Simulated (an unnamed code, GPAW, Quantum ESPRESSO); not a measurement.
# Bands by layer and vacuum level of monolayer TlBr, part 6 of 9

How far below the vacuum do the levels of monolayer TlBr lie, and where along the normal do they sit? Spin–orbit coupling is left out of the bands unless a step names it.

unnamed code, Quantum ESPRESSO 7.5 and GPAW 26.7.0; DFT, LDA, plane-wave PAW, default files, scalar-relativistic (the session's first sound run).

So far. Step 4 (Layer-resolved bands, DOS and potential): The largest force component on a free atom is 0.055 eV/Å, a little over the usual target of 0.03 eV/Å.

### Step 8. Projected DOS and spectra

Level of this step: DFT, LDA, plane waves, ultrasoft GBRV pseudopotentials, scalar-relativistic (Quantum ESPRESSO).

projwfc.x splits the states by atom and shell, which the spectra need, since each shell has its own cross section.

Input file projwfc.in:

```
&projwfc
  prefix = 'pes'
  outdir = './tmp'
  filpdos = 'pes'
  ngauss = 0
  degauss = 0.00882
  DeltaE = 0.05
  Emin = -30.3
  Emax = 11.7
/
```

Run with:

```bash
$ OMP_NUM_THREADS=1 mpirun -n 8 projwfc.x -in projwfc.in > projwfc.out
```

The program printed:

```text
[banner, memory and clock lines left out]
Program PROJWFC v.7.5 starts

          URL

     ./tmp/pes.save/

     IMPORTANT: XC functional enforced from input :
     Exchange-correlation= PZ
                           (   1   1   0   0   0   0   0)
     Any further DFT definition will be discarded
     Please, verify this is what you really want

     Check: negative core charge=   -0.000005

     negative rho (up, down):  1.002E-01 0.000E+00

     Gaussian broadening (read from input): ngauss,degauss=   0    0.008820

     Calling projwave ....
     one sub-group per band group will be used

     linear algebra parallelized on   4 procs

  Problem Sizes
  natomwfc =           26
  nx       =           13
  nbnd     =           29
  nkstot   =           16
  npwx     =         1298
  nkb      =           72

     Atomic states used for projection
     (read from pseudopotential files):

     state #   1: atom   1 (Tl ), wfc  1 (l=2 m= 1)
     state #   2: atom   1 (Tl ), wfc  1 (l=2 m= 2)
     state #   3: atom   1 (Tl ), wfc  1 (l=2 m= 3)
     state #   4: atom   1 (Tl ), wfc  1 (l=2 m= 4)
     state #   5: atom   1 (Tl ), wfc  1 (l=2 m= 5)
     state #   6: atom   1 (Tl ), wfc  2 (l=0 m= 1)
     state #   7: atom   1 (Tl ), wfc  3 (l=1 m= 1)
     state #   8: atom   1 (Tl ), wfc  3 (l=1 m= 2)
     state #   9: atom   1 (Tl ), wfc  3 (l=1 m= 3)
     state #  10: atom   2 (Br ), wfc  1 (l=0 m= 1)
     state #  11: atom   2 (Br ), wfc  2 (l=1 m= 1)
     state #  12: atom   2 (Br ), wfc  2 (l=1 m= 2)
     state #  13: atom   2 (Br ), wfc  2 (l=1 m= 3)
     state #  14: atom   3 (Br ), wfc  1 (l=0 m= 1)
     state #  15: atom   3 (Br ), wfc  2 (l=1 m= 1)
     state #  16: atom   3 (Br ), wfc  2 (l=1 m= 2)
     state #  17: atom   3 (Br ), wfc  2 (l=1 m= 3)
     state #  18: atom   4 (Tl ), wfc  1 (l=2 m= 1)
     state #  19: atom   4 (Tl ), wfc  1 (l=2 m= 2)
     state #  20: atom   4 (Tl ), wfc  1 (l=2 m= 3)
     state #  21: atom   4 (Tl ), wfc  1 (l=2 m= 4)
     state #  22: atom   4 (Tl ), wfc  1 (l=2 m= 5)
     state #  23: atom   4 (Tl ), wfc  2 (l=0 m= 1)
     state #  24: atom   4 (Tl ), wfc  3 (l=1 m= 1)
     state #  25: atom   4 (Tl ), wfc  3 (l=1 m= 2)
     state #  26: atom   4 (Tl ), wfc  3 (l=1 m= 3)

 k =   0.0000000000  0.0000000000  0.0000000000
==== e(   1) =   -15.74425 eV ====
     psi = 0.427*[#  10]+0.427*[#  14]+0.040*[#   6]+0.040*[#  23]+0.033*[#   7]
          +0.033*[#  24]
    |psi|^2 = 1.000
==== e(   2) =   -15.36413 eV ====
     psi = 0.469*[#  10]+0.469*[#  14]+0.016*[#   1]+0.016*[#  18]+0.011*[#   6]
          +0.011*[#  23]+0.004*[#   7]+0.004*[#  24]
    |psi|^2 = 1.000
==== e(   3) =   -11.36106 eV ====
     psi = 0.493*[#   1]+0.493*[#  18]+0.006*[#  11]+0.006*[#  15]
    |psi|^2 = 1.000
==== e(   4) =   -11.31863 eV ====
     psi = 0.500*[#   4]+0.500*[#  21]
    |psi|^2 = 1.000
==== e(   5) =   -11.30866 eV ====
     psi = 0.499*[#   4]+0.499*[#  21]
    |psi|^2 = 1.000
==== e(   6) =   -11.27655 eV ====
     psi = 0.498*[#   2]+0.498*[#  19]+0.002*[#  12]+0.002*[#  16]
    |psi|^2 = 1.000
==== e(   7) =   -11.27643 eV ====
     psi = 0.498*[#   3]+0.498*[#  20]+0.002*[#  13]+0.002*[#  17]
    |psi|^2 = 1.000
==== e(   8) =   -11.26420 eV ====
     psi = 0.500*[#   5]+0.500*[#  22]
    |psi|^2 = 1.000
==== e(   9) =   -11.25712 eV ====
     psi = 0.500*[#   5]+0.500*[#  22]
    |psi|^2 = 1.000
==== e(  10) =   -11.24249 eV ====
     psi = 0.500*[#   3]+0.500*[#  20]
    |psi|^2 = 1.000
==== e(  11) =   -11.24175 eV ====
     psi = 0.500*[#   2]+0.500*[#  19]
    |psi|^2 = 1.000
==== e(  12) =   -11.16148 eV ====
     psi = 0.483*[#   1]+0.483*[#  18]+0.015*[#  10]+0.015*[#  14]
    |psi|^2 = 1.000
==== e(  13) =    -6.40783 eV ====
     psi = 0.376*[#   6]+0.376*[#  23]+0.105*[#  11]+0.105*[#  15]+0.013*[#  10]
          +0.013*[#  14]+0.004*[#   7]+0.004*[#  24]
    |psi|^2 = 0.999
==== e(  14) =    -5.42179 eV ====
     psi = 0.442*[#   6]+0.442*[#  23]+0.045*[#  10]+0.045*[#  14]+0.012*[#  11]
          +0.012*[#  15]
    |psi|^2 = 1.000
==== e(  15) =    -4.25745 eV ====
     psi = 0.369*[#  11]+0.369*[#  15]+0.102*[#   7]+0.102*[#  24]+0.018*[#   6]
          +0.018*[#  23]+0.005*[#   1]+0.005*[#  18]+0.004*[#  10]+0.004*[#  14]

    |psi|^2 = 0.996
==== e(  16) =    -3.87479 eV ====
     psi = 0.433*[#  12]+0.433*[#  16]+0.064*[#   8]+0.064*[#  25]+0.002*[#   2]
          +0.002*[#  19]
    |psi|^2 = 0.999
[...]
psi = 0.435*[#  13]+0.435*[#  17]+0.063*[#   9]+0.063*[#  26]+0.002*[#   3]
          +0.002*[#  20]
[...]
psi = 0.457*[#  12]+0.457*[#  16]+0.042*[#   8]+0.042*[#  25]
[...]
psi = 0.458*[#  13]+0.458*[#  17]+0.041*[#   9]+0.041*[#  26]
[...]
psi = 0.389*[#  11]+0.389*[#  15]+0.098*[#   6]+0.098*[#  23]+0.009*[#   7]
          +0.009*[#  24]
[...]
psi = 0.473*[#   7]+0.473*[#  24]+0.011*[#   6]+0.011*[#  23]+0.002*[#  11]
          +0.002*[#  15]+0.002*[#  10]+0.002*[#  14]
[...]
psi = 0.269*[#   7]+0.269*[#  24]+0.076*[#  11]+0.076*[#  15]+0.018*[#  10]
          +0.018*[#  14]
[...]
psi = 0.055*[#   7]+0.055*[#  24]+0.018*[#  11]+0.018*[#  15]+0.004*[#  10]
          +0.004*[#  14]
[...]
psi = 0.002*[#   7]+0.002*[#  24]
[...]
psi = 0.444*[#   8]+0.444*[#  25]+0.041*[#  12]+0.041*[#  16]
[...]
psi = 0.446*[#   9]+0.446*[#  26]+0.040*[#  13]+0.040*[#  17]
[...]
psi = 0.033*[#   7]+0.033*[#  24]+0.015*[#  11]+0.015*[#  15]+0.003*[#  10]
          +0.003*[#  14]
[...]
psi = 0.419*[#   8]+0.419*[#  25]+0.060*[#  12]+0.060*[#  16]
[...]
k =   0.0000000000  0.1676792625  0.0000000000
[...]
psi = 0.418*[#  10]+0.418*[#  14]+0.029*[#   7]+0.029*[#  24]+0.028*[#   6]
          +0.028*[#  23]+0.024*[#   9]+0.024*[#  26]
[...]
psi = 0.459*[#  10]+0.459*[#  14]+0.018*[#   9]+0.018*[#  26]+0.013*[#   1]
          +0.013*[#  18]+0.006*[#   6]+0.006*[#  23]+0.003*[#   7]+0.003*[#  24]

[...]
psi = 0.479*[#   1]+0.479*[#  18]+0.010*[#   4]+0.010*[#  21]+0.005*[#   3]
          +0.005*[#  11]+0.005*[#  15]+0.005*[#  20]
[...]
psi = 0.438*[#   4]+0.438*[#  21]+0.053*[#   3]+0.053*[#  20]+0.007*[#   1]
          +0.007*[#  18]+0.001*[#  13]+0.001*[#  17]
[...]
psi = 0.490*[#   4]+0.490*[#  21]+0.009*[#   1]+0.009*[#  18]
[...]
+0.003*[#  16]
[...]
+0.002*[#  16]
[...]
+0.002*[#  12]+0.002*[#  16]+0.002*[#  13]+0.002*[#  17]
[...]
psi = 0.499*[#   4]+0.499*[#  21]
[...]
+0.002*[#   9]+0.002*[#  26]+0.002*[#   8]+0.002*[#  25]
[...]
+0.003*[#  12]+0.003*[#  16]+0.003*[#  13]+0.003*[#  17]
[...]
psi = 0.003*[#   7]+0.003*[#  24]
[...]
k =   0.1666666667  0.3353585250  0.0000000000
[...]
+0.004*[#  12]+0.004*[#  16]+0.001*[#  13]+0.001*[#  17]
[...]
+0.004*[#  12]+0.004*[#  16]+0.002*[#  13]+0.002*[#  17]
[...]
+0.003*[#   1]+0.003*[#  18]+0.002*[#   8]+0.002*[#  25]
[...]
+0.003*[#  11]+0.003*[#  15]+0.001*[#   5]+0.001*[#  22]
[...]
+0.008*[#   6]+0.008*[#  23]+0.001*[#  13]+0.001*[#  17]
[...]
k =   0.1666666667 -0.5030377874  0.0000000000
[...]
+0.002*[#   6]+0.002*[#  23]+0.001*[#   3]+0.001*[#  20]
[...]
+0.002*[#   6]+0.002*[#  23]+0.001*[#   3]+0.001*[#  20]
[...]
+0.003*[#  12]+0.003*[#  16]+0.002*[#  11]+0.002*[#  15]
[...]
+0.003*[#  12]+0.003*[#  16]+0.002*[#  11]+0.002*[#  15]
[...]
k =   0.3333333333  0.0000000000  0.0000000000
[...]
k =   0.3333333333  0.1676792625  0.0000000000
[...]
k =   0.3333333333  0.3353585250  0.0000000000
[...]
psi = 0.499*[#   4]+0.499*[#  21]
[...]
k =   0.3333333333 -0.5030377874  0.0000000000
[...]
k =  -0.5000000000  0.0000000000  0.0000000000
[...]
psi = 0.481*[#   3]+0.481*[#  20]+0.019*[#   5]+0.019*[#  22]
[...]
psi = 0.341*[#   4]+0.341*[#  21]+0.156*[#   1]+0.156*[#  18]
[...]
psi = 0.341*[#   4]+0.341*[#  21]+0.156*[#   1]+0.156*[#  18]
[...]
psi = 0.474*[#   9]+0.474*[#  26]+0.003*[#  13]+0.003*[#  17]
[...]
psi = 0.474*[#   9]+0.474*[#  26]+0.003*[#  13]+0.003*[#  17]
[...]
k =  -0.5000000000  0.1676792625  0.0000000000
[...]
+0.002*[#   6]+0.002*[#  13]+0.002*[#  17]+0.002*[#  23]
[...]
+0.002*[#   6]+0.002*[#  13]+0.002*[#  17]+0.002*[#  23]
[...]
k =  -0.5000000000  0.3353585250  0.0000000000
[...]
+0.002*[#  12]+0.002*[#  16]
[...]
+0.002*[#  12]+0.002*[#  16]
[...]
+0.001*[#   3]+0.001*[#  20]
[...]
+0.001*[#   3]+0.001*[#  20]
[...]
+0.002*[#   7]+0.002*[#  24]+0.002*[#  13]+0.002*[#  17]
[...]
+0.002*[#   7]+0.002*[#  24]+0.002*[#  13]+0.002*[#  17]
[...]
+0.025*[#   9]+0.025*[#  26]+0.002*[#  10]+0.002*[#  14]
[...]
+0.025*[#   9]+0.025*[#  26]+0.002*[#  10]+0.002*[#  14]
[...]
+0.005*[#   8]+0.005*[#  25]
[...]
+0.005*[#   8]+0.005*[#  25]
[...]
+0.014*[#  12]+0.014*[#  16]+0.014*[#  11]+0.014*[#  15]
[...]
+0.014*[#  12]+0.014*[#  16]+0.014*[#  11]+0.014*[#  15]
[...]
+0.002*[#  23]
[...]
+0.002*[#  23]
[...]
+0.082*[#  16]+0.008*[#  11]+0.008*[#  15]+0.003*[#  10]+0.003*[#  14]

[...]
+0.082*[#  16]+0.008*[#  11]+0.008*[#  15]+0.003*[#  10]+0.003*[#  14]

[...]
+0.006*[#  17]+0.006*[#  12]+0.006*[#  16]+0.003*[#   7]+0.003*[#  24]

[...]
+0.006*[#  25]+0.005*[#  12]+0.005*[#  16]+0.003*[#   7]+0.003*[#  24]

[...]
k =  -0.5000000000 -0.5030377874  0.0000000000
[...]
+0.010*[#  24]+0.003*[#   1]+0.003*[#  18]+0.003*[#   6]+0.003*[#  23]

[...]
+0.010*[#  24]+0.003*[#   1]+0.003*[#  18]+0.003*[#   6]+0.003*[#  23]

[...]
+0.003*[#  15]
[...]
+0.003*[#  15]
[...]
psi = 0.259*[#   2]+0.259*[#  19]+0.241*[#   3]+0.241*[#  20]
[...]
psi = 0.259*[#   2]+0.259*[#  19]+0.241*[#   3]+0.241*[#  20]
[...]
psi = 0.500*[#   4]+0.500*[#  21]
[...]
psi = 0.500*[#   4]+0.500*[#  21]
[...]
+0.019*[#  14]
[...]
+0.019*[#  14]
[...]
+0.076*[#  26]+0.076*[#   8]+0.076*[#  25]+0.002*[#   2]+0.002*[#   3]
          +0.002*[#  19]+0.002*[#  20]
[...]
+0.076*[#  26]+0.076*[#   8]+0.076*[#  25]+0.002*[#   2]+0.002*[#   3]
          +0.002*[#  19]+0.002*[#  20]
[...]
+0.035*[#  24]+0.002*[#   1]+0.002*[#  18]
[...]
+0.035*[#  24]+0.002*[#   1]+0.002*[#  18]
[...]
psi = 0.439*[#   7]+0.439*[#  24]+0.034*[#  11]+0.034*[#  15]+0.010*[#  10]
          +0.010*[#  14]
[...]
==== e(  22) =     3.21709 eV ====
     psi = 0.439*[#   7]+0.439*[#  24]+0.034*[#  11]+0.034*[#  15]+0.010*[#  10]
          +0.010*[#  14]
    |psi|^2 = 0.968
==== e(  23) =     3.49046 eV ====
     psi = 0.211*[#   9]+0.211*[#  26]+0.156*[#   8]+0.156*[#  25]+0.067*[#  12]
          +0.067*[#  16]+0.047*[#  13]+0.047*[#  17]
    |psi|^2 = 0.962
==== e(  24) =     3.49046 eV ====
     psi = 0.211*[#   9]+0.211*[#  26]+0.156*[#   8]+0.156*[#  25]+0.067*[#  12]
          +0.067*[#  16]+0.047*[#  13]+0.047*[#  17]
    |psi|^2 = 0.962
==== e(  25) =     3.69359 eV ====
     psi = 0.150*[#   8]+0.150*[#  25]+0.097*[#   9]+0.097*[#  26]+0.059*[#  13]
          +0.059*[#  17]+0.041*[#  12]+0.041*[#  16]
    |psi|^2 = 0.694
==== e(  26) =     3.69359 eV ====
     psi = 0.150*[#   8]+0.150*[#  25]+0.097*[#   9]+0.097*[#  26]+0.059*[#  13]
          +0.059*[#  17]+0.041*[#  12]+0.041*[#  16]
    |psi|^2 = 0.694
==== e(  27) =     6.40865 eV ====
     psi = 0.051*[#   8]+0.051*[#  25]+0.048*[#   9]+0.048*[#  26]+0.025*[#  13]
          +0.025*[#  17]+0.025*[#  12]+0.025*[#  16]
    |psi|^2 = 0.298
==== e(  28) =     6.40866 eV ====
     psi = 0.051*[#   8]+0.051*[#  25]+0.048*[#   9]+0.048*[#  26]+0.025*[#  13]
          +0.025*[#  17]+0.025*[#  12]+0.025*[#  16]
    |psi|^2 = 0.298
==== e(  29) =     6.61430 eV ====
     psi = 0.004*[#   7]+0.004*[#  24]+0.001*[#  11]+0.001*[#  15]
    |psi|^2 = 0.011

Lowdin Charges:

     Atom #   1: total charge =  12.8679, s =  1.9285,
     Atom #   1: total charge =  12.8679, p =  0.9428, pz=  0.2933, px=  0.3254, py=  0.3241,
     Atom #   1: total charge =  12.8679, d =  9.9966, dz2=  1.9989, dxz=  1.9996, dyz=  1.9996, dx2-y2=  1.9995, dxy=  1.9990,
     Atom #   2: total charge =   7.1054, s =  1.8471,
     Atom #   2: total charge =   7.1054, p =  5.2583, pz=  1.7741, px=  1.7410, py=  1.7432,
     Atom #   2: total charge =   7.1054, d =  0.0000, dz2=  0.0000, dxz=  0.0000, dyz=  0.0000, dx2-y2=  0.0000, dxy=  0.0000,
     Atom #   3: total charge =   7.1054, s =  1.8471,
     Atom #   3: total charge =   7.1054, p =  5.2583, pz=  1.7741, px=  1.7410, py=  1.7432,
     Atom #   3: total charge =   7.1054, d =  0.0000, dz2=  0.0000, dxz=  0.0000, dyz=  0.0000, dx2-y2=  0.0000, dxy=  0.0000,
     Atom #   4: total charge =  12.8679, s =  1.9285,
     Atom #   4: total charge =  12.8679, p =  0.9428, pz=  0.2933, px=  0.3254, py=  0.3241,
     Atom #   4: total charge =  12.8679, d =  9.9966, dz2=  1.9989, dxz=  1.9996, dyz=  1.9996, dx2-y2=  1.9995, dxy=  1.9990,
     Spilling Parameter:   0.0013
```

Numbers from this step:

* gap from the DOS mesh: 2.915 eV
* share of occupied states in no projected shell: 0.0016 of the occupied states in the window

(Continued in part 7 of 9.)

[Logs are printed without paths, hosts, clocks, repeated set-up lines and the standing remarks that a program may print on its own settings, such as how far it seeks lower states.]

[Hosts, paths, dates, database ids (printed as entryN), source tags and the programs' standing remarks are cut or masked in the printed files.]

[Maps of the electrostatic potential energy from the unnamed code leave out the sawtooth potential of an applied field or a dipole correction, so their vacuum need not be flat; work functions include it.]
